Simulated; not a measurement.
## Quasiparticle gap of Si3N4 (Fd-3m)

How far does one-shot GW move the PBE gap of Si3N4 (Fd-3m)?

Main program and level: unnamed code; PBE, then G0W0 on it, plane waves, PAW.

**What was measured.**

- Gap 4.3 ± 0.25 eV: gap from soft X-ray absorption and emission edges; soft X-ray absorption and emission spectroscopy; powder (earlier literature measurement) (quoted in “Photoluminescence and electronic transitions in cubic silicon nitride”, 2016, pmc:4698759).

## (1) Starting point

The structure is cubic, space group Fd-3m (No. 227). The conventional cell has a = 7.787 Å, b = 7.787 Å, c = 7.787 Å, α = 90.00°, β = 90.00°, γ = 90.00°. Nearest to Si lie 6 N at 1.89 Å. Si has 4 N at 1.79 Å nearest. Nearest to N lie 4 Si at 1.79 to 1.89 Å. Farther neighbours and most contacts between anions are not listed.

Structure file:

```cif
data_structure
_symmetry_space_group_name_H-M 'P 1'
_symmetry_Int_Tables_number 1
_cell_length_a 5.5065
_cell_length_b 5.5065
_cell_length_c 5.5065
_cell_angle_alpha 60.000
_cell_angle_beta 60.000
_cell_angle_gamma 60.000
_cell_volume 118.07
loop_
_atom_site_label
_atom_site_type_symbol
_atom_site_fract_x
_atom_site_fract_y
_atom_site_fract_z
_atom_site_occupancy
Si1 Si 0.12500 0.12500 0.62500 1
Si2 Si 0.12500 0.62500 0.12500 1
Si3 Si 0.62500 0.12500 0.12500 1
Si4 Si 0.12500 0.12500 0.12500 1
Si5 Si 0.75000 0.75000 0.75000 1
Si6 Si 0.50000 0.50000 0.50000 1
N7 N 0.36756 0.36756 0.36756 1
N8 N 0.35269 0.88244 0.88244 1
N9 N 0.88244 0.88244 0.35269 1
N10 N 0.88244 0.35269 0.88244 1
N11 N 0.36756 0.36756 0.89731 1
N12 N 0.36756 0.89731 0.36756 1
N13 N 0.88244 0.88244 0.88244 1
N14 N 0.89731 0.36756 0.36756 1
```

The cell and positions are those that the Materials Project relaxed with its own functionals (PBE, PBE+U or r2SCAN), kept fixed. This is not the form that Si3N4 usually takes at ambient conditions.

## (2) The PBE band structure

Levels along a band path and on the mesh show where this functional puts the band edges.

This step: DFT, PBE, plane waves, PAW; PAW set soft_1.

File input.yaml:

```yaml
crystal:
  lattice:
    - [0.0, 3.893718, 3.893718]
    - [3.893718, 0.0, 3.893718]
    - [3.893718, 3.893718, 0.0]
  atoms:
    - { symbol: Si, position: [0.125, 0.125, 0.625] }
    - { symbol: Si, position: [0.125, 0.625, 0.125] }
    - { symbol: Si, position: [0.625, 0.125, 0.125] }
    - { symbol: Si, position: [0.125, 0.125, 0.125] }
    - { symbol: Si, position: [0.75, 0.75, 0.75] }
    - { symbol: Si, position: [0.5, 0.5, 0.5] }
    - { symbol: "N", position: [0.367563, 0.367563, 0.367563] }
    - { symbol: "N", position: [0.352689, 0.882437, 0.882437] }
    - { symbol: "N", position: [0.882437, 0.882437, 0.352689] }
    - { symbol: "N", position: [0.882437, 0.352689, 0.882437] }
    - { symbol: "N", position: [0.367563, 0.367563, 0.897311] }
    - { symbol: "N", position: [0.367563, 0.897311, 0.367563] }
    - { symbol: "N", position: [0.882437, 0.882437, 0.882437] }
    - { symbol: "N", position: [0.897311, 0.367563, 0.367563] }
kpoints:
  mp_grid: { grid: [6, 6, 6] }
  band_path:
    path:
      - [[0.0, 0.0, 0.0], [0.5, 0.0, 0.5], [0.625, 0.25, 0.625]]
      - [[0.375, 0.375, 0.75], [0.0, 0.0, 0.0], [0.5, 0.5, 0.5], [0.5, 0.25, 0.75], [0.5, 0.0, 0.5]]
    npoints: 10
hamiltonian:
  xc: pbe
  pseudopotentials: { kind: paw, paw: { folder: soft_1 } }
scf:
  occupations: { method: fermi_dirac, width: 0.02 }
  n_extra_bands: 8
output:
  eigenvalues: true
  forces: true
  stress: true
  write_density: true
  write_potential: true
  elf: true
  volumetric_format: npy
```

On the command line:

```
$ dft run input.yaml --threads 3 --pin off --max-ram 92160MiB --backend cuda --events-out ev --progress --plain --runs-dir out --devices 1 --max-vram 13GiB
```

Numbers of over 12 decimals in the logs are rounded to 6 here.

The log of the run:

```text
scf.n_extra_bands = 8 over 32 filled bands (N_el = 64.0): the run solves 40 bands
GPUs: using 1 of 1 available (devices: 1).
Engine: dft, x86_64-unknown-linux-gnu
Pseudopotentials: kind: paw
Pseudopotential: Si, paw, valence charge 4, recommended cutoff 420 eV (normal), soft_1/Si.paw
Pseudopotential: N, paw, valence charge 5, recommended cutoff 420 eV (normal), soft_1/N.paw
Functional definition: PBE
  parameter kappa = 0.804
  parameter beta = 0.066725
  exchange = pbe_x(kappa = kappa, mu = beta*pi^2/3)
  correlation = pbe_c(beta = beta)
device memory: the entry about to start is reckoned to put 3.1 GiB on a device that reports 54.8 GiB free (of which the cap on the GPU budget leaves the run 13.0 GiB)
GPU FFT provider: cuFFT
GPU libraries: cuBLAS 13.8.2, cuFFT 12.4.0, cuSOLVER 12.3.4
Crystal: 14 atoms, lattice volume = 118.066 Å³
Basis set: ecut = 420 eV, 2277 PW (Γ), exchange–correlation on 80×80×80 points (8 copies of the dense FFT grid, shifted against one another)
Bands: 40, of which v1, the nominal top of the filled ones, is band 32 counted from 1 (31 counted from 0)
Symmetry: 48 space group operations
Space group: Fd-3m (ITA 227), of the structure as read, at distance tolerance 4.9e-5 Å
k-points: 16 of 216
Non-local potential: Si, projectors of the file, l = 0: 2, l = 1: 2, l = 2: 1
Non-local potential: N, projectors of the file, l = 0: 2, l = 1: 2, l = 2: 1
PAW form: soft (Blöchl's): semilocal exchange-correlation on the pseudo side does not see the compensation charge
PAW one-centre angular grid: Si, 110 points (default); XC on 64 Gauss nodes
PAW one-centre angular grid: N, 110 points (default); XC on 64 Gauss nodes
Initial density: superposition of atomic densities (chi_scale 0.1, normalization cell, long waves kept (reshape's long-wave potential 0.00 eV rms))
Initial wavefunctions: pseudopotential atomic-orbital guess
GPU buffer pool allocated for 64000 grid points (all kernels)
GPU transforms: local potential and band sums: pruned to the plane-wave sphere, on 40×40×40
Functional: x = pbe(κ = 0.804, μ = 0.219515), c = pbe(β = 0.066725)
SCF iter   1: F=—  HF=-6908.273920 eV  |F-HF|=—  |Δ(HF+E_count)|=         —  Δρ=1.51e-1  dr2=2.77e1  ethr=3.10e-3  ⟨swp⟩=9.9  Hψ=3384  notcnv=0
preconditioner: auto → Resta (q_TF=auto, 2.464 Å⁻¹)  ε∞=4.5  [insulator: Δε(μ)=5.349 eV  Ē_g=14.645 eV  σ=0.020 eV  W_gap=1.00  n_scr=26 (ndim 8)  ℏωp=27.3 eV  f_vac=0.000  D(μ)=0.00/eV (n_scr^D=0)  ε∞_Penn≈4.5]
SCF iter   2: F=—  HF=-6900.099960 eV  |F-HF|=—  |Δ(HF+E_count)|=    8.17e0  Δρ=5.09e-2  dr2=2.08e0  ethr=3.10e-3  ⟨swp⟩=5.1  Hψ=1881  notcnv=0  defer=44
SCF iter   3: F=—  HF=-6899.811042 eV  |F-HF|=—  |Δ(HF+E_count)|=   2.89e-1  Δρ=2.42e-2  dr2=3.69e-1  ethr=3.10e-3  ⟨swp⟩=3.1  Hψ=999  notcnv=0  defer=44
SCF iter   4: F=—  HF=-6899.805725 eV  |F-HF|=—  |Δ(HF+E_count)|=   5.32e-3  Δρ=1.95e-3  dr2=4.67e-3  ethr=5.76e-4  ⟨swp⟩=3.0  Hψ=713  notcnv=0  defer=44
SCF iter   5: F=—  HF=-6899.809033 eV  |F-HF|=—  |Δ(HF+E_count)|=   3.31e-3  Δρ=6.41e-4  dr2=3.59e-4  ethr=7.30e-6  ⟨swp⟩=2.1  Hψ=1129  notcnv=0  defer=44
SCF iter   6: F=—  HF=-6899.809281 eV  |F-HF|=—  |Δ(HF+E_count)|=   2.48e-4  Δρ=8.91e-5  dr2=9.31e-6  ethr=5.61e-7  ⟨swp⟩=2.0  Hψ=1085  notcnv=0  defer=44
SCF iter   7: F=—  HF=-6899.809085 eV  |F-HF|=—  |Δ(HF+E_count)|=   1.97e-4  Δρ=1.39e-5  dr2=2.24e-7  ethr=1.45e-8  ⟨swp⟩=2.0  Hψ=1076  notcnv=0  defer=44
SCF iter   8: F=-6899.809085 eV  HF=-6899.809085 eV  |F-HF|=2.92e-9  |Δ(HF+E_count)|=   1.50e-7  Δρ=1.99e-6  dr2=3.15e-9  ethr=1.56e-10  ⟨swp⟩=20.3  Hψ=5888  notcnv=0
SCF 1 converged in 8 iterations: F = -6899.809085 eV  dr2 = 3.15e-9
  greatest PAW one-centre occupation: 0.791 electrons in one spin orbital (limit 2), on the N atom at site 11 (counted from 0), in its partial waves of l = 0
device memory: the entry about to start is reckoned to put 2.3 GiB on a device that reports 60.2 GiB free (of which the cap on the GPU budget leaves the run 13.0 GiB)
NSCF: frozen V_eff on 62 k-points
SCF converged after 8 iterations
Free energy (F): -6899.809085 eV
Harris-Foulkes:  -6899.809085 eV  (|F-HF|=2.92e-9)
Internal energy: -6899.809085 eV  (E = F + TS)
E sigma→0 (E₀):  -6899.809085 eV
Fermi energy:    12.659244 eV
--- Per-component energies (eV) ---
  E_band       = 270.876474
  E_kinetic    = 1341.736330
  E_local      = -1361.481022  (includes V_loc(G=0)·N_el)
  E_nonlocal   = 398.487727
  E_hartree    = 490.808085
  E_xc         = -831.966792
  E_vxc        = -914.291440  (∫ρ·V_xc dr)
  E_paw        = -4096.559667  (= ΣΔE_a)
  E_vpaw       = -175.198591  (= ΣTr[D̂ρ^β])
  E_aug_tail   = 0.007528  (compensation charges beyond the density's cutoff)
  E_ewald      = -2840.841273
  E_smearing   = -0.000000  (= −TS)
  E_closure    = -0.000000  (closes the sum)
  Σ components = -6899.809085   (vs F -6899.809085, Δ=0.00e0)
--- Forces (eV/Å), atoms counted from 1 ---
  atom   1  Si     0.00000000    -0.00000000    -0.00000000
  atom   2  Si     0.00000000     0.00000000    -0.00000000
  atom   3  Si     0.00000000     0.00000000     0.00000000
  atom   4  Si     0.00000000    -0.00000000    -0.00000000
  atom   5  Si     0.00000000    -0.00000000    -0.00000000
  atom   6  Si     0.00000000     0.00000000    -0.00000000
  atom   7  N     -0.00701003    -0.00701003    -0.00701003
  atom   8  N      0.00701003    -0.00701003    -0.00701003
  atom   9  N     -0.00701003    -0.00701003     0.00701003
  atom  10  N     -0.00701003     0.00701003    -0.00701003
  atom  11  N      0.00701003     0.00701003    -0.00701003
  atom  12  N      0.00701003    -0.00701003     0.00701003
  atom  13  N      0.00701003     0.00701003     0.00701003
  atom  14  N     -0.00701003     0.00701003     0.00701003
  max |Σ_I F_I| component: 3.04e-17 eV/Å
--- Stress (GPa, compression-positive) ---
        0.115297      -0.000000       0.000000
       -0.000000       0.115297       0.000000
        0.000000       0.000000       0.115297
  P = ⅓ Tr σ = 0.1153 GPa (1.153 kbar)
--- Band table (eV; the first three rows and the last of 16) ---
  k-point 0: bands = [... 28 lower, 10.8182, 10.9315, 10.9315, 10.9315, 14.3151, 14.3151, 14.3151, 15.8535, ... 4 higher]
  k-point 1: bands = [... 28 lower, 10.5836, 10.6801, 10.8910, 10.8910, 14.7071, 14.8187, 14.8187, 16.3589, ... 4 higher]
  k-point 2: bands = [... 28 lower, 10.4569, 10.4569, 10.7596, 10.7596, 15.4203, 15.8646, 15.8646, 17.4755, ... 4 higher]
  k-point 15: bands = [... 28 lower, 9.7694, 9.7694, 10.3730, 10.3730, 17.6391, 17.6391, 18.0257, 18.0257, ... 4 higher]
```

It took 12 s on 1 × NVIDIA H100 80GB HBM3 (shared by 6 runs) with 3 threads of AMD EPYC 7R13 (Zen 3), shared host; peak memory 0.94 GiB.

This step gave:

```
pressure             : 0.1153 GPa
filled bands         : 32
gap                  : 3.341 eV
valence top at       : k = (0.000, 0.167, -0.167)
conduction bottom at : Γ
least direct gap     : 3.384 eV
```

Over mesh and path the gap is 3.341 eV, from k = (0.000, 0.167, -0.167) to k = Γ. The least direct gap found is 3.384 eV, at k = Γ.

Electronic bands along the path, in eV, zero at the top of the highest nominally filled band:

| point | band 29 | band 30 | band 31 | band 32 | band 33 | band 34 | band 35 | band 36 |
| --- | --- | --- | --- | --- | --- | --- | --- | --- |
| Γ | -0.16 | -0.04 | -0.04 | -0.04 | 3.34 | 3.34 | 3.34 | 4.88 |
| halfway | -0.58 | -0.57 | -0.57 | -0.25 | 4.38 | 4.94 | 4.94 | 5.97 |
| X | -1.10 | -1.10 | -0.42 | -0.42 | 6.62 | 6.62 | 6.95 | 6.95 |
| halfway | -1.28 | -1.16 | -0.59 | -0.35 | 6.61 | 6.65 | 6.95 | 6.97 |
| U | -1.45 | -1.20 | -0.96 | -0.21 | 6.19 | 6.64 | 6.92 | 7.12 |
| jump to K | -1.45 | -1.20 | -0.96 | -0.21 | 6.19 | 6.64 | 6.92 | 7.12 |
| halfway | -0.76 | -0.75 | -0.58 | 0.00 | 4.53 | 4.70 | 4.91 | 6.30 |
| Γ | -0.16 | -0.04 | -0.04 | -0.04 | 3.34 | 3.34 | 3.34 | 4.88 |
| halfway | -0.49 | -0.44 | -0.14 | -0.14 | 4.08 | 4.34 | 4.34 | 5.97 |
| L | -0.47 | -0.47 | -0.33 | -0.33 | 4.92 | 5.76 | 5.76 | 6.23 |
| halfway | -1.23 | -1.12 | -0.41 | -0.34 | 5.64 | 6.23 | 6.31 | 6.86 |
| W | -1.05 | -1.05 | -0.73 | -0.73 | 6.64 | 6.64 | 7.15 | 7.15 |
| halfway | -1.26 | -1.26 | -0.52 | -0.52 | 6.68 | 6.68 | 6.98 | 6.98 |
| X | -1.10 | -1.10 | -0.42 | -0.42 | 6.62 | 6.62 | 6.95 | 6.95 |

Valence density in the ac plane at fractional y = 0.353, with atoms of N within 0.2 Å of it. It is the smooth field of the valence electrons, not physical close to the nuclei.

Ten even steps from '0' (0.1 e/Å³) to '9' (3.5 e/Å³), each cell a mean:
```
100279720014884
200159951003898
300015751001488
200001331000134
100000111000001
000000000000000
000111100011110
101255310013552
200279731013797
410159951001599
410015751000157
210001221000012
100000010000000
000111000000000
001244210012321
```
Columns run along a (5.5 Å), rows up along c (5.5 Å). Atoms in or near the plane, at fractional coordinates: N at (0.37, 0.37), N at (0.88, 0.88), N at (0.37, 0.90), N at (0.90, 0.37).

Electrostatic potential energy in the ac plane at fractional y = 0.353, with atoms of N within 0.2 Å of it. With pseudopotentials it is smooth inside the atoms' cores, unlike the true potential.

Values in eV, 15 rows by 15 columns, each cell a mean:
```
  9   9  10   3 -25 -38 -26   2  10   9  10  -6 -30 -31  -8
  2  12  12  10 -13 -37 -39 -13  10  12  12   1 -29 -40 -31
 -5  12  14  14   7 -14 -26 -13  10  14  14  11  -6 -29 -30
  4  13  14  14  13   8   0   1  10  13  14  14  11   1  -6
 10  12  14  14  13  10   4   0   4   9  13  14  14  12  10
  8   9  12  14  13   9   1 -13 -13   0   9  13  14  12   9
  7   7  10  11  10   9   3 -13 -21 -13   4  10  10  10  10
  8   7   8   4 -12 -14  -1  -1 -13 -13   0   1 -13 -13   2
  2   9   9   2 -25 -39 -28  -1   3   1   4   0 -26 -39 -26
-12   9  10   8 -13 -36 -39 -14   9   9  10   8 -14 -37 -38
-12   8  10  10   5 -13 -25 -12  10  13  13  13   7 -13 -25
  4   9  10   9  10   8   2   4  11  14  14  14  14  10   3
  8   9  10  10  10  10   9   8  10  12  14  14  14  12  10
  7   7   9   9   8   9   9   7   7   9  12  13  12  12   9
  8   7   8   4 -12 -12   2   8   7   8  10   4  -5   2   9
```
Columns run along a (5.5 Å; values clipped at the 3rd and 97th percentile), rows up along c (5.5 Å). Atoms in or near the plane, at fractional coordinates: N at (0.37, 0.37), N at (0.88, 0.88), N at (0.37, 0.90), N at (0.90, 0.37).

(Continued in part 2 of 2.)

[Paths, hosts, dates, memory and timing lines, banners, echoed tables and standing remarks are left out of the program output.]

[Logs are printed without paths, hosts, clocks, repeated set-up lines and the standing remarks that a program may print on its own settings, such as how far it seeks lower states.]

[Runs of the session that timed out or met a known fault of the program may be left out.]

[Cells called generated may have been cut or substituted from an entry of the Crystallography Open Database or the Materials Project.]

[Hosts, paths, dates, database ids (printed as entryN), source tags and the programs' standing remarks are cut or masked in the printed files.]

[Where an RPA ε∞ is given, it is that of the G0W0 mesh and is not shown converged in it. Names of k-points follow the symmetry that the program found, which can be lower than the space group named. Band edges on a path are those of the sampled points; other points can move an edge, and change direct to indirect where valleys lie close.]

[Hybrid gaps are those of their k-mesh and are not shown converged in it.]
